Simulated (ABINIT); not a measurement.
## RbBH4 (F-43m): a self-consistent loop beyond G0W0, cycle by cycle

Aim: iterate the self-energy on RbBH4 (F-43m) and follow the gap from cycle to cycle.

Main program and level: ABINIT 10.8.3; PBEsol and many-body steps on it, plane waves.

This is a report of a sequence of runs, with most program output left out.

## 1. The starting structure

Symmetry: F-43m, No. 216, cubic system. Conventional cell: a = 6.906 Å, b = 6.906 Å, c = 6.906 Å, α = 90.00°, β = 90.00°, γ = 90.00°. Rb has 12 H at 2.92 Å and 6 B at 3.45 Å nearest. Nearest to B lie 4 H at 1.23 Å and 6 Rb at 3.45 Å. Nearest to H lie 1 B at 1.23 Å and 6 H at 2.00 to 2.88 Å and 3 Rb at 2.92 Å. Farther neighbours are not listed.

The cell and positions are those that the Materials Project relaxed with its own functionals (PBE, PBE+U or r2SCAN), kept fixed.

## 2. Empty states on the mesh, 2×2×2 mesh, 45 bands

This step: ABINIT 10.8.3; DFT, PBEsol, plane waves, norm-conserving pseudopotentials.

The sums over transitions need many empty states on a uniform mesh; this step solves for them.

Contents of run.abi:

```
acell 3*1.0 Angstrom
rprim 
  -0.000000000000 3.453240220000 3.453240220000
  3.453240220000 -0.000000000000 3.453240220000
  3.453240220000 3.453240220000 -0.000000000000
ntypat 3
znucl 37 5 1
natom 6
typat 1 2 3 3 3 3
xred 
  0.000000000000 0.000000000000 0.000000000000
  0.500000000000 0.500000000000 0.500000000000
  0.602415200000 0.602415200000 0.602415200000
  0.192754400000 0.602415200000 0.602415200000
  0.602415200000 0.602415200000 0.192754400000
  0.602415200000 0.192754400000 0.602415200000
pp_dirpath "pseudos"
pseudos "Rb.upf, B.upf, H.upf"
ecut 34
ngkpt 2 2 2
nshiftk 1
shiftk 0 0 0
kptopt 1
chksymbreak 0
iscf -2
irdden 1
istwfk *1
nband 45
nbdbuf 4
tolwfr 1e-09
nstep 60
prtvol 0
indata_prefix "in"
outdata_prefix "out"
tmpdata_prefix "tmp"
```

Started as:

```
> OMP_NUM_THREADS=1 mpirun -n 4 abinit run.abi > log
```

Wall time 14 s (4 MPI ranks of Arm Neoverse N1, shared host); peak memory 0.29 GiB; 54 s of CPU time.

This step gave:

```yaml
gap: 5.909 eV
k_of_the_valence_top: 0, 0, 0
k_of_the_conduction_bottom: 0.5, 0.5, 0
least_direct_gap: 6.018 eV
k_points_computed: 3
lowest_point_of_the_top_converged_band_above_the_valence_top: 30.17 eV
```

On this mesh the gap is 5.909 eV.

The density comes from a self-consistent run that is not shown.

## 3. Screening, 2×2×2 mesh, 41 bands, screening to 87.1 eV

The RPA dielectric matrix is built and inverted for each q.

This step: RPA screening on PBEsol, plane waves, norm-conserving pseudopotentials.

run.abi, as its differences from that of step 2:

```diff
@@ -24,10 +24,11 @@
 chksymbreak 0
-iscf -2
-irdden 1
 istwfk *1
-nband 45
-nbdbuf 4
-tolwfr 1e-09
-nstep 60
-prtvol 0
+occopt 1
+irdwfk 1
+optdriver 3
+nband 41
+ecuteps 3.2
+inclvkb 2
+awtr 1
+symchi 1
 indata_prefix "in"
```

Wall time 5.5 s (4 MPI ranks); peak memory 0.19 GiB.

This step gave:

* ε∞ with local fields, on this mesh, along the program's q direction: 2.327
* the same without local fields: 2.675
* plasma frequency: 16.37 eV
* plane waves in the screening matrix: 169

Local fields lower ε∞ by 13 %. On a Γ-centred mesh this coarse the value itself is usually too large, while a short band sum pulls it down.

## 4. G0W0

The self-energy is evaluated for the states that the input lists, and the levels follow from it, in one-shot runs by the linearised quasiparticle equation.

This step: G0W0 on PBEsol, plane waves, norm-conserving pseudopotentials.

run.abi, as its differences from that of step 3:

```diff
@@ -27,8 +27,17 @@
 irdwfk 1
-optdriver 3
+optdriver 4
 nband 41
+gwcalctyp 0
+ecutsigx 34
+symsigma 1
+nkptgw 2
+kptgw 
+  0.0000000000 0.0000000000 0.0000000000
+  0.5000000000 0.5000000000 0.0000000000
+bdgw 
+  6 12
+  7 10
 ecuteps 3.2
-inclvkb 2
-awtr 1
-symchi 1
+irdscr 1
+ppmodel 1
 indata_prefix "in"
```

Run time: 5.9 s. Hardware: 4 MPI ranks; peak memory 0.19 GiB; 23 s of CPU time.

Numbers from this step:

```yaml
g0w0_gap_on_the_points_computed: 8.577 eV
starting_gap_on_the_mesh: 5.909 eV
k_of_the_valence_top: 0, 0, 0
k_of_the_conduction_bottom: 0.5, 0.5, 0
z_at_the_valence_top: 0.825
z_at_the_conduction_bottom: 0.878
least_direct_g0w0_gap_on_the_computed_points: 8.691 eV
```

The gap on the mesh goes from 5.91 eV to 8.58 eV, a correction of +2.67 eV.

## 5. Self-consistent COHSEX, cycle 1

This step: self-consistent COHSEX on PBEsol, plane waves, norm-conserving pseudopotentials.

run.abi, as its differences from that of step 4:

```diff
@@ -29,15 +29,16 @@
 nband 41
-gwcalctyp 0
+gwcalctyp 27
 ecutsigx 34
-symsigma 1
-nkptgw 2
+symsigma 0
+nkptgw 3
 kptgw 
   0.0000000000 0.0000000000 0.0000000000
+  0.5000000000 0.0000000000 0.0000000000
   0.5000000000 0.5000000000 0.0000000000
 bdgw 
-  6 12
-  7 10
+  1 15
+  1 15
+  1 15
 ecuteps 3.2
 irdscr 1
-ppmodel 1
 indata_prefix "in"
```

The job ended after 9.7 s (4 MPI ranks; peak memory 0.87 GiB).

Numbers from this step:

| Item | Value |
| --- | --- |
| quasiparticle gap on the points computed | 9.894 eV |
| gap of the density functional on the mesh | 5.909 eV |
| k of the valence top | 0, 0, 0 |
| k of the conduction bottom | 0.5, 0.5, 0 |
| Z at the valence top | 1 |
| Z at the conduction bottom | 1 |
| least direct quasiparticle gap on the computed points | 9.986 eV |

Against G0W0 in ABINIT (2×2×2 mesh, 41 bands, screening to 87.1 eV, Godby-Needs plasmon pole), the gap moves by +1.317 eV.

## 6. Screening, 2×2×2 mesh, 41 bands, screening to 87.1 eV

This step: RPA screening on PBEsol, plane waves, norm-conserving pseudopotentials.

run.abi, as its differences from that of step 5:

```diff
@@ -27,18 +27,15 @@
 irdwfk 1
-optdriver 4
+optdriver 3
 nband 41
+ecuteps 3.2
+inclvkb 2
+awtr 1
+symchi 1
 gwcalctyp 27
-ecutsigx 34
-symsigma 0
-nkptgw 3
-kptgw 
-  0.0000000000 0.0000000000 0.0000000000
-  0.5000000000 0.0000000000 0.0000000000
-  0.5000000000 0.5000000000 0.0000000000
-bdgw 
-  1 15
-  1 15
-  1 15
-ecuteps 3.2
-irdscr 1
+nfreqre 1
+nfreqim 0
+mbpt_sciss 3.955 eV
+nqptdm 1
+qptdm 
+  0 0 0
 indata_prefix "in"
```

The job ended after 5 s (4 MPI ranks; peak memory 0.19 GiB).

Numbers from this step:

- ε∞ with local fields, on this mesh, along the program's q direction: 1.978
- the same without local fields: 2.193
- plasma frequency: 16.37 eV
- plane waves in the screening matrix: 169

This screening uses the functional's bands under a rigid shift, the mean opening of the cycle before.

## 7. Screening, 2×2×2 mesh, 41 bands, screening to 87.1 eV

This step: RPA screening on PBEsol from quasiparticle energies and orbitals, plane waves, norm-conserving pseudopotentials.

run.abi, as its differences from that of step 6:

```diff
@@ -36,6 +36,7 @@
 nfreqim 0
-mbpt_sciss 3.955 eV
-nqptdm 1
+irdqps 1
+nqptdm 2
 qptdm 
-  0 0 0
+  0.5000000000 0.0000000000 0.0000000000
+  0.5000000000 0.5000000000 0.0000000000
 indata_prefix "in"
```

Contents of mrgscr.stdin:

```
2
merged
q0_SCR
out_SCR
1
```

Started as:

```
> OMP_NUM_THREADS=1 mpirun -n 4 abinit run.abi > log; mrgscr < mrgscr.stdin
```

Elapsed: 4.5 s, on 4 MPI ranks; peak memory 0.19 GiB.

This step gave:

```yaml
plasma_frequency: 16.37 eV
plane_waves_in_the_screening_matrix: 169
```

This screening reads the quasiparticle levels of the cycle before.

## 8. Self-consistent COHSEX, cycle 2

The corrected levels of the last cycle go back in.

This step: self-consistent COHSEX on PBEsol, plane waves, norm-conserving pseudopotentials.

run.abi, as its differences from that of step 7:

```diff
@@ -27,16 +27,19 @@
 irdwfk 1
-optdriver 3
+optdriver 4
 nband 41
-ecuteps 3.2
-inclvkb 2
-awtr 1
-symchi 1
 gwcalctyp 27
-nfreqre 1
-nfreqim 0
-irdqps 1
-nqptdm 2
-qptdm 
+ecutsigx 34
+symsigma 0
+nkptgw 3
+kptgw 
+  0.0000000000 0.0000000000 0.0000000000
   0.5000000000 0.0000000000 0.0000000000
   0.5000000000 0.5000000000 0.0000000000
+bdgw 
+  1 15
+  1 15
+  1 15
+ecuteps 3.2
+irdscr 1
+irdqps 1
 indata_prefix "in"
```

Started as:

```
> OMP_NUM_THREADS=1 mpirun -n 4 abinit run.abi > log
```

Wall time 9.9 s (4 MPI ranks); peak memory 0.87 GiB; 39 s of CPU time.

Numbers from this step:

- quasiparticle gap on the points computed: 10.36 eV
- gap of the density functional on the mesh: 5.909 eV
- k of the valence top: 0, 0, 0
- k of the conduction bottom: 0.5, 0.5, 0
- least direct quasiparticle gap on the computed points: 10.45 eV

Against the cycle before, the gap moves by +0.464 eV.

## 9. Screening, 2×2×2 mesh, 41 bands, screening to 87.1 eV

This step: RPA screening on PBEsol, plane waves, norm-conserving pseudopotentials.

run.abi, as its differences from that of step 8:

```diff
@@ -27,19 +27,15 @@
 irdwfk 1
-optdriver 4
+optdriver 3
 nband 41
+ecuteps 3.2
+inclvkb 2
+awtr 1
+symchi 1
 gwcalctyp 27
-ecutsigx 34
-symsigma 0
-nkptgw 3
-kptgw 
-  0.0000000000 0.0000000000 0.0000000000
-  0.5000000000 0.0000000000 0.0000000000
-  0.5000000000 0.5000000000 0.0000000000
-bdgw 
-  1 15
-  1 15
-  1 15
-ecuteps 3.2
-irdscr 1
-irdqps 1
+nfreqre 1
+nfreqim 0
+mbpt_sciss 4.445 eV
+nqptdm 1
+qptdm 
+  0 0 0
 indata_prefix "in"
```

It took 5.1 s on 4 MPI ranks; peak memory 0.19 GiB.

Numbers from this step:

```
ε∞ with local fields, on this mesh, along the program's q direction : 1.949
the same without local fields                                       : 2.153
plasma frequency                                                    : 16.37 eV
plane waves in the screening matrix                                 : 169
```

This screening uses the functional's bands under a rigid shift, the mean opening of the cycle before.

## 10. Screening, 2×2×2 mesh, 41 bands, screening to 87.1 eV

This step: RPA screening on PBEsol from quasiparticle energies and orbitals, plane waves, norm-conserving pseudopotentials.

run.abi, as its differences from that of step 9:

```diff
@@ -36,6 +36,7 @@
 nfreqim 0
-mbpt_sciss 4.445 eV
-nqptdm 1
+irdqps 1
+nqptdm 2
 qptdm 
-  0 0 0
+  0.5000000000 0.0000000000 0.0000000000
+  0.5000000000 0.5000000000 0.0000000000
 indata_prefix "in"
```

mrgscr.stdin is that of step 7.

Started as:

```
> OMP_NUM_THREADS=1 mpirun -n 4 abinit run.abi > log; mrgscr < mrgscr.stdin
```

The job ended after 4.6 s (4 MPI ranks; peak memory 0.19 GiB; 18 s of CPU time).

Numbers from this step:

| Quantity | Value |
| --- | --- |
| plasma frequency | 16.37 eV |
| plane waves in the screening matrix | 169 |

This screening reads the quasiparticle levels of the cycle before.

## 11. Self-consistent COHSEX, cycle 3

This step: self-consistent COHSEX on PBEsol, plane waves, norm-conserving pseudopotentials.

run.abi, as its differences from that of step 10:

```diff
@@ -27,16 +27,19 @@
 irdwfk 1
-optdriver 3
+optdriver 4
 nband 41
-ecuteps 3.2
-inclvkb 2
-awtr 1
-symchi 1
 gwcalctyp 27
-nfreqre 1
-nfreqim 0
-irdqps 1
-nqptdm 2
-qptdm 
+ecutsigx 34
+symsigma 0
+nkptgw 3
+kptgw 
+  0.0000000000 0.0000000000 0.0000000000
   0.5000000000 0.0000000000 0.0000000000
   0.5000000000 0.5000000000 0.0000000000
+bdgw 
+  1 15
+  1 15
+  1 15
+ecuteps 3.2
+irdscr 1
+irdqps 1
 indata_prefix "in"
```

Started as:

```
> OMP_NUM_THREADS=1 mpirun -n 4 abinit run.abi > log
```

Wall time 9.8 s (4 MPI ranks); peak memory 0.87 GiB.

This step gave:

| Property | Result |
| --- | --- |
| quasiparticle gap on the points computed | 10.43 eV |
| gap of the density functional on the mesh | 5.909 eV |
| k of the valence top | 0, 0, 0 |
| k of the conduction bottom | 0.5, 0.5, 0 |
| least direct quasiparticle gap on the computed points | 10.52 eV |

Against the cycle before, the gap moves by +0.073 eV.

## 12. Screening, 2×2×2 mesh, 41 bands, screening to 87.1 eV

This step: RPA screening on PBEsol, plane waves, norm-conserving pseudopotentials.

run.abi, as its differences from that of step 11:

```diff
@@ -27,19 +27,15 @@
 irdwfk 1
-optdriver 4
+optdriver 3
 nband 41
+ecuteps 3.2
+inclvkb 2
+awtr 1
+symchi 1
 gwcalctyp 27
-ecutsigx 34
-symsigma 0
-nkptgw 3
-kptgw 
-  0.0000000000 0.0000000000 0.0000000000
-  0.5000000000 0.0000000000 0.0000000000
-  0.5000000000 0.5000000000 0.0000000000
-bdgw 
-  1 15
-  1 15
-  1 15
-ecuteps 3.2
-irdscr 1
-irdqps 1
+nfreqre 1
+nfreqim 0
+mbpt_sciss 4.515 eV
+nqptdm 1
+qptdm 
+  0 0 0
 indata_prefix "in"
```

Elapsed: 5 s, on 4 MPI ranks; peak memory 0.19 GiB.

This step gave:

```
ε∞ with local fields, on this mesh, along the program's q direction : 1.945
the same without local fields                                       : 2.147
plasma frequency                                                    : 16.37 eV
plane waves in the screening matrix                                 : 169
```

This screening uses the functional's bands under a rigid shift, the mean opening of the cycle before.

## 13. Screening, 2×2×2 mesh, 41 bands, screening to 87.1 eV

This step: RPA screening on PBEsol from quasiparticle energies and orbitals, plane waves, norm-conserving pseudopotentials.

run.abi, as its differences from that of step 12:

```diff
@@ -36,6 +36,7 @@
 nfreqim 0
-mbpt_sciss 4.515 eV
-nqptdm 1
+irdqps 1
+nqptdm 2
 qptdm 
-  0 0 0
+  0.5000000000 0.0000000000 0.0000000000
+  0.5000000000 0.5000000000 0.0000000000
 indata_prefix "in"
```

mrgscr.stdin is that of step 10.

Started as:

```
> OMP_NUM_THREADS=1 mpirun -n 4 abinit run.abi > log; mrgscr < mrgscr.stdin
```

The job ended after 4.5 s (4 MPI ranks; peak memory 0.19 GiB; 18 s of CPU time).

Numbers from this step:

```yaml
plasma_frequency: 16.37 eV
plane_waves_in_the_screening_matrix: 169
```

This screening reads the quasiparticle levels of the cycle before.

## 14. Self-consistent COHSEX, cycle 4

This step: self-consistent COHSEX on PBEsol, plane waves, norm-conserving pseudopotentials.

run.abi, as its differences from that of step 13:

```diff
@@ -27,16 +27,19 @@
 irdwfk 1
-optdriver 3
+optdriver 4
 nband 41
-ecuteps 3.2
-inclvkb 2
-awtr 1
-symchi 1
 gwcalctyp 27
-nfreqre 1
-nfreqim 0
-irdqps 1
-nqptdm 2
-qptdm 
+ecutsigx 34
+symsigma 0
+nkptgw 3
+kptgw 
+  0.0000000000 0.0000000000 0.0000000000
   0.5000000000 0.0000000000 0.0000000000
   0.5000000000 0.5000000000 0.0000000000
+bdgw 
+  1 15
+  1 15
+  1 15
+ecuteps 3.2
+irdscr 1
+irdqps 1
 indata_prefix "in"
```

Started as:

```
> OMP_NUM_THREADS=1 mpirun -n 4 abinit run.abi > log
```

Run time: 9.7 s. Hardware: 4 MPI ranks; peak memory 0.87 GiB; 39 s of CPU time.

This step gave:

```
quasiparticle gap on the points computed              : 10.44 eV
gap of the density functional on the mesh             : 5.909 eV
k of the valence top                                  : 0, 0, 0
k of the conduction bottom                            : 0.5, 0.5, 0
least direct quasiparticle gap on the computed points : 10.53 eV
```

Against the cycle before, the gap moves by +0.004 eV.

## 15. The runs together

Times are wall times on 4 MPI ranks of Arm Neoverse N1, shared host, good to a factor of about two. A run's time includes the screening step that it read.

```tsv
run	mesh	bands	screening cutoff (eV)	DFT gap (eV)	gap on the mesh (eV)	direct (eV)	ε∞ used	time
G0W0	2×2×2	41	87.1	5.909	8.577	8.691	2.33	11 s
self-consistent COHSEX, cycle 1	2×2×2	41	87.1	5.909	9.894	9.986	2.33	15 s
self-consistent COHSEX, cycle 2	2×2×2	41	87.1	5.909	10.358	10.452	1.98	19 s
self-consistent COHSEX, cycle 3	2×2×2	41	87.1	5.909	10.431	10.524	1.95	19 s
self-consistent COHSEX, cycle 4	2×2×2	41	87.1	5.909	10.435	10.528	1.94	19 s
```

## 16. Results

- G0W0: 8.577 eV
- self-consistent COHSEX, cycle 1: 9.894 eV
- self-consistent COHSEX, cycle 2: 10.358 eV
- self-consistent COHSEX, cycle 3: 10.431 eV
- self-consistent COHSEX, cycle 4: 10.435 eV
- known limits: not at the basis limit; no spin-orbit coupling; coarse k mesh

In words: Only the bands that the input lists are updated; the others, empty or deep, keep the functional's energies or take a rigid shift. Self-consistent COHSEX ends at 10.44 eV, +1.86 eV from G0W0, after 4 cycles that took 68 s beside the first screening; the last moved the gap by 0.004 eV. Bands and cutoff are finite, so the gap is not at the basis limit. The miss can reach some tenths of an eV and take either sign; the mesh is an error of its own. In the G0W0 runs levels were corrected at 2 k points alone, so a gap called «on the mesh» is the least over those, and an edge elsewhere would be missed. The 2×2×2 mesh is coarse for this cell, which bears on the long-range parts of exchange and screening. In the updated screening the q = 0 part is built from Kohn-Sham bands under a rigid shift, the other q from the quasiparticle levels. The many-body steps are scalar-relativistic: spin-orbit coupling is not in them.

[Paths, hosts, dates, memory and timing lines, banners, echoed tables and standing remarks are left out of the program output.]

[Logs are printed without paths, hosts, clocks, repeated set-up lines and the standing remarks that a program may print on its own settings, such as how far it seeks lower states.]

[Runs of the session that timed out or met a known fault of the program may be left out.]

[Hosts, paths, dates, database ids (printed as entryN), source tags and the programs' standing remarks are cut or masked in the printed files.]

[G0W0 gaps are taken among the corrected bands and points alone; a level outside them can change the order at an edge.]

[Where the unnamed code stands beside ABINIT at settings called matched, ABINIT's density can come from a denser mesh and the files from another edition; pairs whose starting gaps differed by over 0.03 eV were left out, so agreement reads better than it is.]
